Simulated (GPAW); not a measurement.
# Core-hole calculation of the P K edge in P (P2/m), part 3 of 3

Aim: the near-edge shape at the P K edge of P (P2/m), and what the core hole does to it.

GPAW 26.7.0; X-ray absorption from dipole matrix elements to empty bands, plane-wave PAW LDA.

So far. Step 6 (Spectrum with FCH, P atom 1): The scaled spectrum changes by 13 % r.m.s. A shift of +0.4 eV leaves 4 %. The highest intensity below 16 eV goes from 3.3 eV (1.93) to 3.7 eV (1.95). Step 7 (Spectrum with HCH, P atom 1): The scaled spectrum changes by 22 % r.m.s. A shift of +0.6 eV leaves 11 %. Another feature, at 5.7 eV (1.88), becomes the highest below 16 eV; the one at 3.3 eV (1.93) is now at 3.8 eV (1.73).

This is not the structure that P takes at ambient pressure and room temperature (space group No. 64); it is a model or a phase of other conditions.

### 8. Reference energy of the supercell

Level of this step: plane-wave PAW DFT, LDA, self-consistent field (GPAW).

The cell changes for the next run, so it gets a reference energy of its own.

scf.py

```python
import numpy as np
from ase import Atoms
from ase.parallel import parprint, paropen
from gpaw import GPAW, PW, FermiDirac, Mixer, MixerDif, setup_paths
from gpaw.test import gen
setup_paths.insert(0, '.')
gen('P', name='nch1s', xcname='LDA', corehole=(1, 0, 0), write_xml=True)
from gpaw.mpi import world
world.barrier()

atoms = Atoms('P8',
    cell=[[0, -4.87707029, 0],
     [2.40437965, 0, 4.8524329],
     [-4.84938822, 2.43853514, 0]],
    scaled_positions=[[0.18735633, 0.74942536, 0.37471267],
     [0.43735633, 0.74942536, 0.87471267],
     [0.68735633, 0.74942536, 0.37471267],
     [0.93735633, 0.74942536, 0.87471267],
     [0.81264367, 0.25057464, 0.62528733],
     [0.06264367, 0.25057464, 0.12528733],
     [0.31264367, 0.25057464, 0.62528733],
     [0.56264367, 0.25057464, 0.12528733]],
    pbc=True)
atoms.calc = calc = GPAW(legacy_gpaw=True, mode=PW(430), xc='LDA', setups={0: 'nch1s'},
    kpts={'size': (4, 4, 4), 'gamma': True}, occupations=FermiDirac(0.1),
    charge=0, mixer=Mixer(0.1, 5, 50), maxiter=150,
    convergence={'density': 0.0001}, txt='scf.txt')
energy = atoms.get_potential_energy() + calc.get_reference_energy()
ef = calc.get_fermi_level()
out = dict(energy=energy, fermi=ef, forces=atoms.get_forces().tolist())
parprint(f'all-electron energy {energy:.4f} eV, Fermi level {ef:.4f} eV')
ev = np.array([[calc.get_eigenvalues(k, s) for k in range(len(calc.get_ibz_k_points()))] for s in range(calc.get_number_of_spins())])
out['homo'], out['lumo'], out['counts'] = ev[ev < ef].max(), ev[ev > ef].min(), sorted(set((ev < ef).sum((0, 2)).tolist()))
out['filled'] = (ev[:, 0] < ef).sum(1).tolist()
import json
with paropen('out.json', 'w') as f:
    json.dump(out, f)
```

Command:

```sh
$ OMP_NUM_THREADS=1 mpirun -n 4 gpaw python scf.py
```

Numbers of over 12 decimals in the logs are rounded to 6 here.

What it wrote:

```text
Input parameters:
  convergence: {density: 0.0001}
  kpts: {gamma: True,
         size: (4, 4, 4)}
  maxiter: 150
  mixer: {backend: pulay,
          beta: 0.1,
          method: separate,
          nmaxold: 5,
          weight: 50}
  mode: {ecut: 430.0,
         name: pw}
  occupations: {fixmagmom: False,
                name: fermi-dirac,
                width: 0.1}
  setups: {0: nch1s}

Initialize ...

[...]
--------------------------------
3s(2) :    -0.515028     1.126397
*s    :     0.484972
3p(3) :    -0.205646     1.006802
*p    :     0.794354
*d    :     0.000000
--------------------------------

Diagonalizing with gridspacing h=0.050

state   all-electron     PAW
-------------------------------
3s:      -0.515028    -0.515337
3p:      -0.205646    -0.205904
*d:                    0.038554
*f:                    0.072541
-------------------------------
all-electron energy -74229.1606 eV, Fermi level 9.8889 eV
[key lines of the parts left out:]
Converged after 11 iterations.
Dipole moment: (-0.000000, -0.000000, -0.000000) |e|*Ang
Free energy:    -48.345806
Fermi level: 9.88892
```

It took 10 s on 4 MPI ranks of Arm Neoverse V2, shared host; peak memory 0.21 GiB.

Reference energy: -74229.161 eV with the cores included.

### 9. Spectrum with XCH, P atom 1

A smaller cell brings the holes closer; here they are 4.9 Å apart.

Changed against the first core-hole run: supercell atoms from 16 to 8.

xas.py

```python
import numpy as np
from ase import Atoms
from ase.parallel import parprint, paropen
from gpaw import GPAW, PW, FermiDirac, Mixer, MixerDif, setup_paths
from gpaw.test import gen
setup_paths.insert(0, '.')
gen('P', name='fch1s', xcname='LDA', corehole=(1, 0, 1), write_xml=True)
from gpaw.mpi import world
world.barrier()

atoms = Atoms('P8',
    cell=[[0, -4.87707029, 0],
     [2.40437965, 0, 4.8524329],
     [-4.84938822, 2.43853514, 0]],
    scaled_positions=[[0.18735633, 0.74942536, 0.37471267],
     [0.43735633, 0.74942536, 0.87471267],
     [0.68735633, 0.74942536, 0.37471267],
     [0.93735633, 0.74942536, 0.87471267],
     [0.81264367, 0.25057464, 0.62528733],
     [0.06264367, 0.25057464, 0.12528733],
     [0.31264367, 0.25057464, 0.62528733],
     [0.56264367, 0.25057464, 0.12528733]],
    pbc=True)
atoms.calc = calc = GPAW(legacy_gpaw=True, mode=PW(430), xc='LDA', setups={0: 'fch1s'},
    kpts={'size': (4, 4, 4), 'gamma': True}, occupations=FermiDirac(0.1),
    charge=-1, mixer=Mixer(0.1, 5, 50), maxiter=150,
    convergence={'density': 0.0001}, txt='scf.txt')
energy = atoms.get_potential_energy() + calc.get_reference_energy()
ef = calc.get_fermi_level()
out = dict(energy=energy, fermi=ef, forces=atoms.get_forces().tolist())
parprint(f'all-electron energy {energy:.4f} eV, Fermi level {ef:.4f} eV')
ev = np.array([[calc.get_eigenvalues(k, s) for k in range(len(calc.get_ibz_k_points()))] for s in range(calc.get_number_of_spins())])
out['homo'], out['lumo'], out['counts'] = ev[ev < ef].max(), ev[ev > ef].min(), sorted(set((ev < ef).sum((0, 2)).tolist()))
out['filled'] = (ev[:, 0] < ef).sum(1).tolist()

from ase.units import Ha
from gpaw.xas import dipole_matrix_elements
nb = int(calc.get_number_of_electrons() / 2) + 71
top, nb = nb, nb + 8 + nb // 12
nscf = calc.fixed_density(kpts={'size': (5, 4, 5), 'gamma': True}, nbands=nb,
    convergence={'bands': top, 'eigenstates': 1e-5}, maxiter=60, txt='nscf.txt')
cell = atoms.cell.array
ops = [cell.T @ U.T @ np.linalg.inv(cell.T) for U in nscf.wfs.kd.symmetry.op_scc]
E = np.arange(-6, 34, 0.1)
fwhm = np.interp(E, [4, 25], [0.9, 3.5])
Y, X, zero, highest = 0, 0, 1e9, 1e9
for spin in range(nscf.get_number_of_spins()):
    wfs = nscf.wfs
    A = dipole_matrix_elements(wfs.setups[0])
    eps = np.zeros((wfs.kd.nibzkpts, nb))
    d = np.zeros((3, A.shape[1], wfs.kd.nibzkpts, nb), complex)
    for kpt in wfs.kpt_u:
        if kpt.s == spin and 0 in kpt.P_ani:
            eps[kpt.k] = kpt.eps_n * Ha
            d[:, :, kpt.k] = (kpt.weight * wfs.nspins / 2) ** 0.5 * np.inner(A, kpt.P_ani[0])
    world.sum(eps)
    world.sum(d)
    T = np.einsum('amkn,bmkn->abkn', d, d.conj()).real
    T = sum(np.einsum('ai,ijkn,bj->abkn', R, T, R) for R in ops) / len(ops)
    empty = eps > ef
    zero, highest = min(zero, eps[empty].min()), min(highest, eps[:, top - 1].min())
    lines = [(eps, T, empty)] if spin == 0 else lines + [(eps, T, empty)]
for eps, T, empty in lines:
    f = np.einsum('aakn->akn', T).reshape(3, -1)
    x = eps.ravel() - zero
    w = np.interp(x, E, fwhm) / 2.35482
    g = np.exp(-0.5 * ((E[:, None] - x) / w) ** 2) / (w * (2 * np.pi) ** 0.5)
    Y = Y + (f * empty.ravel()) @ g.T
    X = X + (f * ~empty.ravel()) @ g.T
out.update(E=E.round(2).tolist(), xas=Y.tolist(), xes=X.tolist(), zero=zero, valid=highest - zero, nk=len(eps), nb=nb)
for i in range(0, len(E), 10):
    parprint(f'{E[i]:7.2f}', *(f'{v:10.3e}' for v in Y[:, i]))
import json
with paropen('out.json', 'w') as f:
    json.dump(out, f)
```

Command:

```sh
$ OMP_NUM_THREADS=1 mpirun -n 4 gpaw python xas.py
```

What it wrote:

```text
Input parameters:
  charge: -1
  convergence: {density: 0.0001}
  kpts: {gamma: True,
         size: (4, 4, 4)}
  maxiter: 150
  mixer: {backend: pulay,
          beta: 0.1,
          method: separate,
          nmaxold: 5,
          weight: 50}
  mode: {ecut: 430.0,
         name: pw}
  occupations: {fixmagmom: False,
                name: fermi-dirac,
                width: 0.1}
  setups: {0: fch1s}

Initialize ...

[...]
*p    :     0.374316
*d    :     0.000000
--------------------------------

Diagonalizing with gridspacing h=0.050

state   all-electron     PAW
-------------------------------
3s:      -0.984498    -0.984928
3p:      -0.625684    -0.626173
*d:                   -0.152187
*f:                   -0.017358
-------------------------------
all-electron energy -72081.6834 eV, Fermi level 9.9492 eV
[...]
32.00  1.846e-06  2.058e-06  1.794e-06
  33.00  2.074e-06  2.403e-06  2.014e-06
[key lines of the parts left out:]
Converged after 14 iterations.
Dipole moment: (-0.033824, -0.094141, -0.148983) |e|*Ang
Free energy:    -58.454260
Fermi level: 9.94922
```

The job ended after 58 s (4 MPI ranks; peak memory 0.31 GiB).

| E (eV) | first run | this run |
| --- | --- | --- |
| -2.0 | 0.00 | 0.00 |
| -1.0 | 0.01 | 0.00 |
| 0.0 | 0.72 | 0.47 |
| 1.0 | 1.21 | 1.38 |
| 2.0 | 1.48 | 1.47 |
| 3.0 | 1.77 | 1.64 |
| 4.0 | 1.54 | 2.05 |
| 5.0 | 1.87 | 1.84 |
| 6.0 | 1.38 | 1.35 |
| 7.0 | 1.43 | 1.23 |
| 8.0 | 0.95 | 0.82 |
| 9.0 | 0.58 | 0.56 |
| 10.0 | 0.47 | 0.47 |
| 11.0 | 0.56 | 0.53 |
| 12.0 | 0.58 | 0.67 |
| 13.0 | 0.65 | 0.74 |
| 14.0 | 0.74 | 0.74 |
| 15.0 | 0.76 | 0.75 |
| 16.0 | 0.77 | 0.78 |
| 17.0 | 0.72 | 0.73 |
| 18.0 | 0.72 | 0.71 |
| 19.0 | 0.79 | 0.76 |
| 20.0 | 0.80 | 0.79 |
| 21.0 | 0.77 | 0.78 |
| 22.0 | 0.73 | 0.74 |
| 23.0 | 0.66 | 0.67 |
| 24.0 | 0.57 | 0.58 |
| 25.0 | 0.52 | 0.51 |
| 26.0 | 0.52 | 0.50 |

The scaled spectrum changes by 15 % r.m.s. The highest intensity below 16 eV goes from 3.3 eV (1.93) to 4.4 eV (2.26).

The photon energy of the zero moves by +0.25 eV.

### 10. Spectrum with XCH, P atom 1

A test of how far the result depends on this setting.

Changed against the first core-hole run: broadening from Gaussian full width 0.9 eV up to 4 eV, rising linearly to 3.5 eV at 25 eV to Gaussian full width 0.5 eV up to 4 eV, rising linearly to 1.5 eV at 25 eV.

Edit xas.py of step 9 so:

```diff
@@ -10,14 +10,22 @@
 
-atoms = Atoms('P8',
-    cell=[[0, -4.87707029, 0],
-     [2.40437965, 0, 4.8524329],
-     [-4.84938822, 2.43853514, 0]],
-    scaled_positions=[[0.18735633, 0.74942536, 0.37471267],
-     [0.43735633, 0.74942536, 0.87471267],
-     [0.68735633, 0.74942536, 0.37471267],
-     [0.93735633, 0.74942536, 0.87471267],
-     [0.81264367, 0.25057464, 0.62528733],
-     [0.06264367, 0.25057464, 0.12528733],
-     [0.31264367, 0.25057464, 0.62528733],
-     [0.56264367, 0.25057464, 0.12528733]],
+atoms = Atoms('P16',
+    cell=[[-4.82907376, 0, -4.8524329],
+     [4.86970269, 0, -4.8524329],
+     [4.84938822, -4.87707029, 0]],
+    scaled_positions=[[0.62528731, 0.62528733, 0],
+     [0.12528731, 0.12528733, 0],
+     [0.37528731, 0.87528733, 0],
+     [0.37528731, 0.87528733, 0.5],
+     [0.62528731, 0.62528733, 0.5],
+     [0.87528731, 0.37528733, 0],
+     [0.12528731, 0.12528733, 0.5],
+     [0.87528731, 0.37528733, 0.5],
+     [0.62471269, 0.12471267, 0],
+     [0.12471269, 0.62471267, 0],
+     [0.37471269, 0.37471267, 0],
+     [0.37471269, 0.37471267, 0.5],
+     [0.62471269, 0.12471267, 0.5],
+     [0.87471269, 0.87471267, 0],
+     [0.12471269, 0.62471267, 0.5],
+     [0.87471269, 0.87471267, 0.5]],
     pbc=True)
@@ -37,5 +45,5 @@
 from gpaw.xas import dipole_matrix_elements
-nb = int(calc.get_number_of_electrons() / 2) + 71
+nb = int(calc.get_number_of_electrons() / 2) + 139
 top, nb = nb, nb + 8 + nb // 12
-nscf = calc.fixed_density(kpts={'size': (5, 4, 5), 'gamma': True}, nbands=nb,
+nscf = calc.fixed_density(kpts={'size': (4, 4, 4), 'gamma': True}, nbands=nb,
     convergence={'bands': top, 'eigenstates': 1e-5}, maxiter=60, txt='nscf.txt')
@@ -44,3 +52,3 @@
 E = np.arange(-6, 34, 0.1)
-fwhm = np.interp(E, [4, 25], [0.9, 3.5])
+fwhm = np.interp(E, [4, 25], [0.5, 1.5])
 Y, X, zero, highest = 0, 0, 1e9, 1e9
```

What it wrote:

```text
Input parameters:
  charge: -1
  convergence: {density: 0.0001}
  kpts: {gamma: True,
         size: (4, 4, 4)}
  maxiter: 150
  mixer: {backend: pulay,
          beta: 0.1,
          method: separate,
          nmaxold: 5,
          weight: 50}
  mode: {ecut: 430.0,
         name: pw}
  occupations: {fixmagmom: False,
                name: fermi-dirac,
                width: 0.1}
  setups: {0: fch1s}

Initialize ...

[...]
*p    :     0.374316
*d    :     0.000000
--------------------------------

Diagonalizing with gridspacing h=0.050

state   all-electron     PAW
-------------------------------
3s:      -0.984498    -0.984928
3p:      -0.625684    -0.626173
*d:                   -0.152187
*f:                   -0.017358
-------------------------------
all-electron energy -146310.8823 eV, Fermi level 9.7982 eV
[...]
32.00  1.588e-06  1.640e-06  1.586e-06
  33.00  1.744e-06  1.941e-06  1.758e-06
[key lines of the parts left out:]
Converged after 16 iterations.
Dipole moment: (0.000272, -0.000000, -0.030746) |e|*Ang
Free energy:   -106.806494
Fermi level: 9.79823
```

Wall time 4.9 min (4 MPI ranks); peak memory 0.56 GiB; 20 min of CPU time.

| E (eV) | first run | this run |
| --- | --- | --- |
| -2.0 | 0.00 | 0.00 |
| -1.0 | 0.01 | 0.00 |
| 0.0 | 0.72 | 0.73 |
| 1.0 | 1.21 | 0.72 |
| 2.0 | 1.48 | 1.19 |
| 3.0 | 1.77 | 1.84 |
| 4.0 | 1.54 | 1.40 |
| 5.0 | 1.87 | 1.80 |
| 6.0 | 1.38 | 0.98 |
| 7.0 | 1.43 | 1.86 |
| 8.0 | 0.95 | 1.04 |
| 9.0 | 0.58 | 0.59 |
| 10.0 | 0.47 | 0.44 |
| 11.0 | 0.56 | 0.60 |
| 12.0 | 0.58 | 0.48 |
| 13.0 | 0.65 | 0.62 |
| 14.0 | 0.74 | 0.82 |
| 15.0 | 0.76 | 0.65 |
| 16.0 | 0.77 | 0.90 |
| 17.0 | 0.72 | 0.62 |
| 18.0 | 0.72 | 0.67 |
| 19.0 | 0.79 | 0.83 |
| 20.0 | 0.80 | 0.86 |
| 21.0 | 0.77 | 0.69 |
| 22.0 | 0.73 | 0.83 |
| 23.0 | 0.66 | 0.68 |
| 24.0 | 0.57 | 0.54 |
| 25.0 | 0.52 | 0.46 |
| 26.0 | 0.52 | 0.50 |

Against the first run the r.m.s. difference is 19 %. Another feature, at 1.6 eV (2.67), becomes the highest below 16 eV; the one at 3.3 eV (1.93) is now at 3.2 eV (2.30).

The photon energy of the zero moves by +0.00 eV.

### 11. With and without the hole

Both curves are counted from their own zero, so only the shift of weight within the empty states shows.

| E (eV) | no hole | XCH |
| --- | --- | --- |
| -2.0 | 0.00 | 0.00 |
| -1.0 | 0.01 | 0.01 |
| 0.0 | 0.72 | 0.72 |
| 1.0 | 0.68 | 1.21 |
| 2.0 | 1.04 | 1.48 |
| 3.0 | 1.41 | 1.77 |
| 4.0 | 1.14 | 1.54 |
| 5.0 | 1.70 | 1.87 |
| 6.0 | 1.81 | 1.38 |
| 7.0 | 1.90 | 1.43 |
| 8.0 | 1.44 | 0.95 |
| 9.0 | 0.82 | 0.58 |
| 10.0 | 0.62 | 0.47 |
| 11.0 | 0.55 | 0.56 |
| 12.0 | 0.67 | 0.58 |
| 13.0 | 0.73 | 0.65 |
| 14.0 | 0.81 | 0.74 |
| 15.0 | 0.78 | 0.76 |
| 16.0 | 0.78 | 0.77 |
| 17.0 | 0.72 | 0.72 |
| 18.0 | 0.72 | 0.72 |
| 19.0 | 0.81 | 0.79 |
| 20.0 | 0.84 | 0.80 |
| 21.0 | 0.81 | 0.77 |
| 22.0 | 0.81 | 0.73 |
| 23.0 | 0.77 | 0.66 |
| 24.0 | 0.65 | 0.57 |
| 25.0 | 0.55 | 0.52 |
| 26.0 | 0.54 | 0.52 |

With each curve scaled to its own mean, the area from −2 to 6 eV with the hole is 9.5 against 7.5, and the centre of weight from −1 to 20 eV moves by -0.6 eV: the hole pulls the absorber's empty states down.

### 12. Summary of results

```
absorber and edge                               : P K, atom 1 of the ground-state input (counted from 1)
surroundings                                    : 3 P at 2.42 Å and 3 P at 2.43 Å (octahedral, site symmetry m)
highest intensity below 16 eV                   : 3.3 eV above the zero, height 1.93
photon energy of the zero, with the added terms : 2131.4 eV (raw 2147.2 eV; LDA puts this hole about 8 eV below PBE, itself good to a few eV)
```

**Reading.** The P K edge of atom 1, with 3 P at 2.42 Å and 3 P at 2.43 Å (octahedral, site symmetry m), has its highest intensity of the first 16 eV at 3.3 eV above the zero, near 2135 eV in photon energy (LDA puts this hole about 8 eV below PBE, itself good to a few eV), 1.9 times the mean level of the first 20 eV (Gaussian full width 0.9 eV up to 4 eV, rising linearly to 3.5 eV at 25 eV). With each curve scaled to its own mean, the area from −2 to 6 eV with the hole is 9.5 against 7.5, and the centre of weight from −1 to 20 eV moves by -0.6 eV: the hole pulls the absorber's empty states down. Changing the core hole to FCH alters the shape by 13 % r.m.s., a modest effect on the whole. Changing the core hole from full to half alters the shape by 22 % r.m.s., a modest effect on the whole, though the highest intensity moves to 5.7 eV. Changing the supercell atoms from 16 to 8 alters the shape by 15 % r.m.s., a modest effect on the whole. Changing the broadening from Gaussian full width 0.9 eV up to 4 eV, rising linearly to 3.5 eV at 25 eV to Gaussian full width 0.5 eV up to 4 eV, rising linearly to 1.5 eV at 25 eV alters the shape by 19 % r.m.s., a modest effect on the whole, though the highest intensity moves to 1.6 eV. The unit cell's mesh shows no gap over 0.35 eV. That is right for a metallic compound; for a small-gap or correlated insulator it would be the fault of the functional or of the assumed magnetic order, and the hole would be screened too well. The mesh is coarse (0.32 Å⁻¹ between points), so small maxima may be mesh ripples. The structure is a computed Materials Project entry and may be a hypothetical form.

[Banner, clock and machine lines of the logs are left out without a mark of their own.]

[Logs are printed without paths, hosts, clocks, repeated set-up lines and the standing remarks that a program may print on its own settings, such as how far it seeks lower states.]

[Hosts, paths, dates, database ids (printed as entryN), source tags and the programs' standing remarks are cut or masked in the printed files.]

[Lists of maxima count a maximum above −3 eV only where it reaches 4 % of the highest in the window and stands out from its surroundings by 2 % of it (1.5 % where it reaches 55 %); shoulders and weaker maxima are passed over, and of the rest the first, up to two pre-edge ones and the few strongest are named.]
